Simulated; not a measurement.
## MgO under biaxial strain, [001] free

How do the gap, the valleys and the masses of MgO change in a film strained to its substrate, grown along [001]? The cell was relaxed beforehand at this level; its volume lies 3.4 % under that of the starting entry.

Method: DFT r2SCAN, scalar-relativistic, plane waves, PAW; PAW set soft_1.

**1. Set-up**

It takes space group P-6m2 (No. 187, hexagonal). Conventional cell: a = 2.904 Å, b = 2.904 Å, c = 2.651 Å, α = 90.00°, β = 90.00°, γ = 120.00°. Mg has 6 O at 2.14 Å nearest. Nearest to O lie 6 Mg at 2.14 Å. Farther neighbours and most contacts between anions are not listed.

Structure file:

```cif
data_structure
_symmetry_space_group_name_H-M 'P 1'
_symmetry_Int_Tables_number 1
_cell_length_a 2.9039
_cell_length_b 2.9039
_cell_length_c 2.6507
_cell_angle_alpha 90.000
_cell_angle_beta 90.000
_cell_angle_gamma 120.000
_cell_volume 19.36
loop_
_atom_site_label
_atom_site_type_symbol
_atom_site_fract_x
_atom_site_fract_y
_atom_site_fract_z
_atom_site_occupancy
Mg1 Mg 0.00000 0.00000 0.00000 1
O2 O 0.33333 0.66667 0.50000 1
```

**2. Tighter thresholds**

The runs that follow take small differences, which need a base closer to rest than an ordinary relaxation gives.

Contents of input.yaml:

```yaml
crystal:
  lattice:
    - [2.9039012937, -2.853e-07, 0.0]
    - [-1.4519503998, 2.5148524331, 0.0]
    - [0.0, 0.0, 2.6506962628]
  atoms:
    - { symbol: Mg, position: [0.0, 0.0, 0.0] }
    - { symbol: O, position: [0.3333333333, 0.6666666667, 0.5] }
kpoints:
  mp_grid: { grid: [9, 9, 8] }
hamiltonian:
  xc: r2scan
  pseudopotentials: { kind: paw, paw: { folder: soft_1 } }
scf:
  occupations: { method: fixed }
output:
  forces: true
  stress: true
  eigenvalues: true
basis:
  ecutwfc: 600.0
relax:
  adjacent_minimum: "off"
  f_tol: 0.001
  max_steps: 60
  cell: { stress_tol: 0.01 }
```

Started as:

```sh
$ dft run input.yaml --threads 4 --pin off --max-ram 9216MiB --backend cpu --events-out ev --progress --plain --runs-dir out
```

Numbers of over 12 decimals in the logs are rounded to 6 here.

The program printed:

```text
Engine: dft, x86_64-unknown-linux-gnu
Pseudopotentials: kind: paw
Pseudopotential: Mg, paw, valence charge 10, recommended cutoff 500 eV (meta_gga), soft_1/Mg.paw
Pseudopotential: O, paw, valence charge 6, recommended cutoff 500 eV (meta_gga), soft_1/O.paw
Functional definition: r2SCAN
  parameter k0 = 0.174
  parameter k1 = 0.065
  parameter a1 = 4.9479
[...]
--- Relaxed structure (1 steps of the walk, 1 accepted, 1 SCFs on fresh bases) ---
  F+E_penalty+E_count = -2497.58432725 eV   max|allowed force component| = 5.667e-17 eV/Å   (the final SCF, on the basis selected at the relaxed cell)
  cell:  # Å, volume = 19.3577 Å³
    - [2.903901, -2.8528438409530825e-7, 0.0]
    - [-1.451950, 2.514852, 0.0]
    - [0.0, 0.0, 2.6506962628]
  atoms:
    - { symbol: Mg, position: [0.0, -3.700743415524894e-17, 0.0] }
    - { symbol: O, position: [0.333333, 0.666667, 0.5] }
[key lines of the parts left out:]
SCF converged after 5 iterations
Free energy (F): -2497.584327 eV
Fermi energy:    7.897448 eV
P = ⅓ Tr σ = -0.0088 GPa (-0.088 kbar)
```

The job ended after 3.2 s (4 threads of Intel Xeon Platinum 8259CL at 2.50GHz (Skylake/Cascade Lake), shared host; peak memory 0.41 GiB; 11 s of CPU time).

Little changed from the start: no atom moved by 0.005 Å and no cell edge by 0.1 %.

A gap read on the k-mesh alone can miss the band edges.

This step gave:

| Quantity | Value |
| --- | --- |
| free energy | -2497.5843 eV |
| pressure | -0.008797 GPa |
| energy per atom | -1248.7922 eV |
| volume per atom | 9.679 Å³/atom |
| VBM k | 0.3333, 0.3333, 0 |
| CBM k | 0, 0, 0 |
| gap on the ground-state mesh | 4.070 eV |
| direct gap on the ground-state mesh | 4.486 eV |

**3. Cell, strain +0 %**

A single point: the atoms stay put, and the electrons are solved self-consistently.

The unstrained member of the series.

input.yaml: that of step 2 with these lines changed.

```diff
@@ -14,3 +14,3 @@
 scf:
-  occupations: { method: fixed }
+  occupations: { method: gaussian, width: 0.02 }
 output:
@@ -21,6 +21 @@
   ecutwfc: 600.0
-relax:
-  adjacent_minimum: "off"
-  f_tol: 0.001
-  max_steps: 60
-  cell: { stress_tol: 0.01 }
```

The program printed:

```text
[...]
Crystal: 2 atoms, lattice volume = 19.358 Å³
Basis set: ecut = 600 eV, 641 PW (Γ), exchange–correlation on 96×96×96 points (64 copies of the dense FFT grid, shifted against one another)
Bands: 12, of which v1, the nominal top of the filled ones, is band 8 counted from 1 (7 counted from 0)
Symmetry: 12 space group operations
[...]
k-points: 60 of 648 (time reversal used)
[...]
--- Band table (eV; the first three rows and the last of 60) ---
  k-point 0: bands = [... 4 lower, -10.6711, 7.2596, 7.2596, 7.4817, 11.9676, 20.9141, 24.8261, 24.8261]
  k-point 1: bands = [... 4 lower, -10.5232, 6.4101, 7.3336, 7.3336, 12.7880, 21.0863, 25.0188, 25.0188]
  k-point 2: bands = [... 4 lower, -10.1400, 4.5148, 7.5180, 7.5180, 14.2770, 20.8492, 25.5674, 25.5674]
  k-point 59: bands = [... 4 lower, -8.6983, 4.2164, 5.2667, 5.3176, 15.1410, 19.8757, 22.9745, 24.0506]
[key lines of the parts left out:]
SCF converged after 7 iterations
Free energy (F): -2497.584327 eV
Fermi energy:    9.932581 eV
P = ⅓ Tr σ = -0.0085 GPa (-0.085 kbar)
```

Run time: 1.5 s. Hardware: 4 threads; peak memory 0.42 GiB; 4.9 s of CPU time.

The pressure is -0.01 GPa.

The run ends at a pressure of -0.01 GPa.

**4. Band edges, strain +0 %**

Central differences along 13 directions give the curvature at each extremum. Two step lengths are used, which the caption names.

input.yaml, the sections that differ from step 3:

```yaml
scf:
  occupations: { method: gaussian, width: 0.01 }
  n_extra_bands: 8
output:
  eigenvalues: true
  eigenstates:
    kpoints:
      - [0.0, 0.0, 0.0]
      - [0.003697362, -0.001848681, 0.0]
      - [0.0, 0.00320201, 0.0]
      - [0.0, 0.0, 0.003374971]
      - [0.002614429, 0.000956948, 0.0]
      - [0.00261443, -0.003571377, 0.0]
      - [0.00261443, -0.001307215, 0.002386465]
      - [0.00261443, -0.001307215, -0.002386465]
      [... 151 more points cut here ...]
checkpoint:
  read: start.run
  write: ck
  compress: false
  write_wavefunctions: false
  write_every: 100000
# crystal, kpoints, hamiltonian, basis: as in step 3
```

The program printed:

```text
[...]
Crystal: 2 atoms, lattice volume = 19.358 Å³
Basis set: ecut = 600 eV, 641 PW (Γ), exchange–correlation on 96×96×96 points (64 copies of the dense FFT grid, shifted against one another)
Bands: 16, of which v1, the nominal top of the filled ones, is band 8 counted from 1 (7 counted from 0)
Symmetry: 12 space group operations
[...]
k-points: 60 of 648 (time reversal used)
[...]
--- Band table (eV; the first three rows and the last of 60) ---
  k-point 0: bands = [... 4 lower, -10.6712, 7.2595, 7.2595, 7.4816, 11.9675, 20.9141, 24.8261, 24.8261, ... 4 higher]
  k-point 1: bands = [... 4 lower, -10.5233, 6.4100, 7.3335, 7.3335, 12.7880, 21.0863, 25.0188, 25.0188, ... 4 higher]
  k-point 2: bands = [... 4 lower, -10.1401, 4.5147, 7.5179, 7.5179, 14.2769, 20.8491, 25.5674, 25.5674, ... 4 higher]
  k-point 59: bands = [... 4 lower, -8.6984, 4.2163, 5.2666, 5.3176, 15.1410, 19.8757, 22.9745, 24.0506, ... 4 higher]
[key lines of the parts left out:]
SCF converged after 2 iterations
Free energy (F): -2497.584327 eV
Fermi energy:    9.932481 eV
```

Wall time 2.9 s (4 threads); peak memory 0.41 GiB.

Principal masses from central differences at 0.008 and 0.03 1/Å; none where several bands meet, where no mass tensor could be fitted or where the gap at the point is too small for a parabola. Band extrema:

```csv
band,point,k1,k2,k3,valleys in the zone,degeneracy,E - E_VBM (eV),direct gap there (eV),m1 (m_e),m2 (m_e),m3 (m_e),DOS mass of one valley (m_e),conductivity mass (m_e),non-parabolicity (1/eV)
conduction,Γ,0,0,0,1,1,4.07,4.486,0.321,0.34,0.34,0.333,0.333,-
valence,K,0.3333,0.3333,0,2,1,0,9.489,0.461,12,12,4.05,1.29,-
valence,A,0,0,-0.5,1,2,-0.1034,9.646,-,-,-,-,-,-
```

The gap is 4.070 eV.

**5. Cell, strain -0.5 %**

The strain in the plane is imposed. The free axis is adjusted in a few runs until its stress vanishes, with the ions relaxed where symmetry leaves them free; the last run is shown.

The cell differs from the one that the last finished run ended in (a 2.904 → 2.889 Å, b 2.904 → 2.889 Å; other edges change by under 0.2 %).

input.yaml, the sections that differ from step 4:

```yaml
crystal:
  lattice:
    - [2.8893817872, -2.839e-07, 0.0]
    - [-1.4446906478, 2.5022781709, 0.0]
    - [0.0, 0.0, 2.6494495394]
  atoms:
    - { symbol: Mg, position: [0.0, 0.0, 0.0] }
    - { symbol: O, position: [0.3333333333, 0.6666666667, 0.5] }
scf:
  occupations: { method: gaussian, width: 0.02 }
output:
  forces: true
  stress: true
  eigenvalues: true
# kpoints, hamiltonian, basis: as in step 4
# checkpoint: removed
```

The program printed:

```text
[...]
Crystal: 2 atoms, lattice volume = 19.156 Å³
Basis set: ecut = 600 eV, 635 PW (Γ), exchange–correlation on 96×96×96 points (64 copies of the dense FFT grid, shifted against one another)
Bands: 12, of which v1, the nominal top of the filled ones, is band 8 counted from 1 (7 counted from 0)
Symmetry: 12 space group operations
[...]
k-points: 60 of 648 (time reversal used)
[...]
--- Band table (eV; the first three rows and the last of 60) ---
  k-point 0: bands = [... 4 lower, -10.5949, 7.4075, 7.4075, 7.5670, 12.1745, 21.0577, 25.1149, 25.1149]
  k-point 1: bands = [... 4 lower, -10.4458, 6.4937, 7.4810, 7.4810, 13.0001, 21.2423, 25.3033, 25.3033]
  k-point 2: bands = [... 4 lower, -10.0595, 4.5906, 7.6639, 7.6639, 14.5011, 21.0367, 25.8377, 25.8377]
  k-point 59: bands = [... 4 lower, -8.5873, 4.3125, 5.3579, 5.4217, 15.2741, 20.1102, 23.2763, 24.2985]
[key lines of the parts left out:]
SCF converged after 6 iterations
Free energy (F): -2497.582958 eV
Fermi energy:    10.084412 eV
P = ⅓ Tr σ = 1.5286 GPa (15.286 kbar)
```

Elapsed: 1.4 s, on 4 threads; peak memory 0.41 GiB; 4.4 s of CPU time.

With a free strain of -0.05 %, built into this cell, the stress on the free axis is gone.

**6. Band edges, strain -0.5 %**

input.yaml, the sections that differ from step 5:

```yaml
scf:
  occupations: { method: gaussian, width: 0.01 }
  n_extra_bands: 8
output:
  eigenvalues: true
  eigenstates:
    kpoints:
      - [0.0, 0.0, 0.0]
      - [0.003678875, -0.001839437, 0.0]
      - [0.0, 0.003186, 0.0]
      - [0.0, 0.0, 0.003373384]
      - [0.002601357, 0.000952163, 0.0]
      - [0.002601358, -0.00355352, 0.0]
      - [0.002601358, -0.001300679, 0.002385343]
      - [0.002601358, -0.001300679, -0.002385343]
      [... 151 more points cut here ...]
checkpoint:
  read: start.run
  write: ck
  compress: false
  write_wavefunctions: false
  write_every: 100000
# crystal, kpoints, hamiltonian, basis: as in step 5
```

The program printed:

```text
[...]
Crystal: 2 atoms, lattice volume = 19.156 Å³
Basis set: ecut = 600 eV, 635 PW (Γ), exchange–correlation on 96×96×96 points (64 copies of the dense FFT grid, shifted against one another)
Bands: 16, of which v1, the nominal top of the filled ones, is band 8 counted from 1 (7 counted from 0)
Symmetry: 12 space group operations
[...]
k-points: 60 of 648 (time reversal used)
[...]
--- Band table (eV; the first three rows and the last of 60) ---
  k-point 0: bands = [... 4 lower, -10.5946, 7.4079, 7.4079, 7.5673, 12.1746, 21.0578, 25.1149, 25.1149, ... 4 higher]
  k-point 1: bands = [... 4 lower, -10.4455, 6.4940, 7.4813, 7.4813, 13.0003, 21.2424, 25.3033, 25.3033, ... 4 higher]
  k-point 2: bands = [... 4 lower, -10.0592, 4.5908, 7.6642, 7.6642, 14.5012, 21.0369, 25.8377, 25.8377, ... 4 higher]
  k-point 59: bands = [... 4 lower, -8.5869, 4.3128, 5.3581, 5.4220, 15.2741, 20.1102, 23.2765, 24.2987, ... 4 higher]
[key lines of the parts left out:]
SCF converged after 2 iterations
Free energy (F): -2497.582958 eV
Fermi energy:    10.084614 eV
```

The job ended after 2.5 s (4 threads; peak memory 0.4 GiB).

Principal masses from central differences at 0.008 and 0.03 1/Å; none where several bands meet, where no mass tensor could be fitted or where the gap at the point is too small for a parabola. Band extrema:

```csv
band,point,k1,k2,k3,valleys in the zone,degeneracy,E - E_VBM (eV),direct gap there (eV),m1 (m_e),m2 (m_e),m3 (m_e),DOS mass of one valley (m_e),conductivity mass (m_e),non-parabolicity (1/eV)
conduction,Γ,0,0,0,1,1,4.18,4.607,0.32,0.345,0.346,0.337,0.337,-
valence,K,0.3333,0.3333,0,2,1,0,9.586,0.462,11.8,11.8,4.01,1.29,-
valence,A,0,0,0.5,1,2,-0.0567,9.762,-,-,-,-,-,-
```

The gap is 4.180 eV, +110 meV against the first member of the series.

**7. Cell, strain +0.5 %**

The cell differs from the one that the last finished run ended in (a 2.889 → 2.918 Å, b 2.889 → 2.918 Å; other edges change by under 0.2 %).

input.yaml, the sections that differ from step 6:

```yaml
crystal:
  lattice:
    - [2.9184208002, -2.867e-07, 0.0]
    - [-1.4592101518, 2.5274266952, 0.0]
    - [0.0, 0.0, 2.6519429862]
  atoms:
    - { symbol: Mg, position: [0.0, 0.0, 0.0] }
    - { symbol: O, position: [0.3333333333, 0.6666666667, 0.5] }
scf:
  occupations: { method: gaussian, width: 0.02 }
output:
  forces: true
  stress: true
  eigenvalues: true
# kpoints, hamiltonian, basis: as in step 6
# checkpoint: removed
```

The program printed:

```text
[...]
Crystal: 2 atoms, lattice volume = 19.561 Å³
Basis set: ecut = 600 eV, 641 PW (Γ), exchange–correlation on 96×96×96 points (64 copies of the dense FFT grid, shifted against one another)
Bands: 12, of which v1, the nominal top of the filled ones, is band 8 counted from 1 (7 counted from 0)
Symmetry: 12 space group operations
[...]
k-points: 60 of 648 (time reversal used)
[...]
--- Band table (eV; the first three rows and the last of 60) ---
  k-point 0: bands = [... 4 lower, -10.7465, 7.1141, 7.1141, 7.3974, 11.7627, 20.7732, 24.5408, 24.5408]
  k-point 1: bands = [... 4 lower, -10.5997, 6.3274, 7.1887, 7.1887, 12.5784, 20.9328, 24.7378, 24.7378]
  k-point 2: bands = [... 4 lower, -10.2196, 4.4401, 7.3746, 7.3746, 14.0557, 20.6643, 25.3000, 25.3000]
  k-point 59: bands = [... 4 lower, -8.8076, 4.1220, 5.1769, 5.2151, 15.0099, 19.6446, 22.6766, 23.8063]
[key lines of the parts left out:]
SCF converged after 7 iterations
Free energy (F): -2497.582974 eV
Fermi energy:    9.782423 eV
P = ⅓ Tr σ = -1.4734 GPa (-14.734 kbar)
```

The job ended after 1.4 s (4 threads; peak memory 0.41 GiB).

With a free strain of +0.05 %, built into this cell, the stress on the free axis is gone.

**8. Band edges, strain +0.5 %**

input.yaml, the sections that differ from step 7:

```yaml
scf:
  occupations: { method: gaussian, width: 0.01 }
  n_extra_bands: 8
output:
  eigenvalues: true
  eigenstates:
    kpoints:
      - [0.0, 0.0, 0.0]
      - [0.003715849, -0.001857924, 0.0]
      - [0.0, 0.00321802, 0.0]
      - [0.0, 0.0, 0.003376559]
      - [0.002627502, 0.000961733, 0.0]
      - [0.002627502, -0.003589234, 0.0]
      - [0.002627502, -0.001313751, 0.002387588]
      - [0.002627502, -0.001313751, -0.002387588]
      [... 151 more points cut here ...]
checkpoint:
  read: start.run
  write: ck
  compress: false
  write_wavefunctions: false
  write_every: 100000
# crystal, kpoints, hamiltonian, basis: as in step 7
```

The program printed:

```text
[...]
Crystal: 2 atoms, lattice volume = 19.561 Å³
Basis set: ecut = 600 eV, 641 PW (Γ), exchange–correlation on 96×96×96 points (64 copies of the dense FFT grid, shifted against one another)
Bands: 16, of which v1, the nominal top of the filled ones, is band 8 counted from 1 (7 counted from 0)
Symmetry: 12 space group operations
[...]
k-points: 60 of 648 (time reversal used)
[...]
--- Band table (eV; the first three rows and the last of 60) ---
  k-point 0: bands = [... 4 lower, -10.7465, 7.1140, 7.1140, 7.3973, 11.7627, 20.7732, 24.5408, 24.5408, ... 4 higher]
  k-point 1: bands = [... 4 lower, -10.5997, 6.3274, 7.1886, 7.1886, 12.5784, 20.9328, 24.7377, 24.7377, ... 4 higher]
  k-point 2: bands = [... 4 lower, -10.2197, 4.4401, 7.3746, 7.3746, 14.0557, 20.6643, 25.3000, 25.3000, ... 4 higher]
  k-point 59: bands = [... 4 lower, -8.8077, 4.1219, 5.1768, 5.2151, 15.0099, 19.6446, 22.6766, 23.8063, ... 4 higher]
[key lines of the parts left out:]
SCF converged after 2 iterations
Free energy (F): -2497.582974 eV
Fermi energy:    9.782349 eV
```

Wall time 2.8 s (4 threads); peak memory 0.4 GiB; 10 s of CPU time.

Principal masses from central differences at 0.008 and 0.03 1/Å; none where several bands meet, where no mass tensor could be fitted or where the gap at the point is too small for a parabola. Band extrema:

```csv
band,point,k1,k2,k3,valleys in the zone,degeneracy,E - E_VBM (eV),direct gap there (eV),m1 (m_e),m2 (m_e),m3 (m_e),DOS mass of one valley (m_e),conductivity mass (m_e),non-parabolicity (1/eV)
conduction,Γ,0,0,0,1,1,3.961,4.365,0.321,0.335,0.335,0.33,0.33,-
valence,K,0.3333,0.3333,0,2,1,0,9.393,0.461,11.8,11.8,4,1.28,-
valence,A,0,0,0.5,1,2,-0.1489,9.531,-,-,-,-,-,-
```

The gap is 3.961 eV, -109 meV against the first member of the series.

**9. Cell, strain -1 %**

The cell differs from the one that the last finished run ended in (a 2.918 → 2.875 Å, b 2.918 → 2.875 Å; other edges change by under 0.2 %).

input.yaml, the sections that differ from step 8:

```yaml
crystal:
  lattice:
    - [2.8748622808, -2.824e-07, 0.0]
    - [-1.4374308958, 2.4897039087, 0.0]
    - [0.0, 0.0, 2.6483317847]
  atoms:
    - { symbol: Mg, position: [0.0, 0.0, 0.0] }
    - { symbol: O, position: [0.3333333333, 0.6666666667, 0.5] }
scf:
  occupations: { method: gaussian, width: 0.02 }
output:
  forces: true
  stress: true
  eigenvalues: true
# kpoints, hamiltonian, basis: as in step 8
# checkpoint: removed
```

The program printed:

```text
[...]
Crystal: 2 atoms, lattice volume = 18.956 Å³
Basis set: ecut = 600 eV, 635 PW (Γ), exchange–correlation on 96×96×96 points (64 copies of the dense FFT grid, shifted against one another)
Bands: 12, of which v1, the nominal top of the filled ones, is band 8 counted from 1 (7 counted from 0)
Symmetry: 12 space group operations
[...]
k-points: 60 of 648 (time reversal used)
[...]
--- Band table (eV; the first three rows and the last of 60) ---
  k-point 0: bands = [... 4 lower, -10.5170, 7.5588, 7.5588, 7.6534, 12.3828, 21.2035, 25.4072, 25.4072]
  k-point 1: bands = [... 4 lower, -10.3667, 6.5783, 7.6317, 7.6317, 13.2141, 21.4002, 25.5910, 25.5910]
  k-point 2: bands = [... 4 lower, -9.9774, 4.6676, 7.8130, 7.8130, 14.7276, 21.2264, 26.1106, 26.1106]
  k-point 59: bands = [... 4 lower, -8.4738, 4.4110, 5.4508, 5.5279, 15.4083, 20.3472, 23.5823, 24.5499]
[key lines of the parts left out:]
SCF converged after 7 iterations
Free energy (F): -2497.578785 eV
Fermi energy:    10.237667 eV
P = ⅓ Tr σ = 3.1353 GPa (31.353 kbar)
```

It took 1.3 s on 4 threads; peak memory 0.42 GiB; 4 s of CPU time.

With a free strain of -0.09 %, built into this cell, the stress on the free axis is gone.

(Continued in part 2 of 3.)

[Launcher and loader lines and one remark on files are left out of these logs.]

[Logs are printed without paths, hosts, clocks, repeated set-up lines and the standing remarks that a program may print on its own settings, such as how far it seeks lower states.]

[Hosts, paths, dates, database ids (printed as entryN), source tags and the programs' standing remarks are cut or masked in the printed files.]
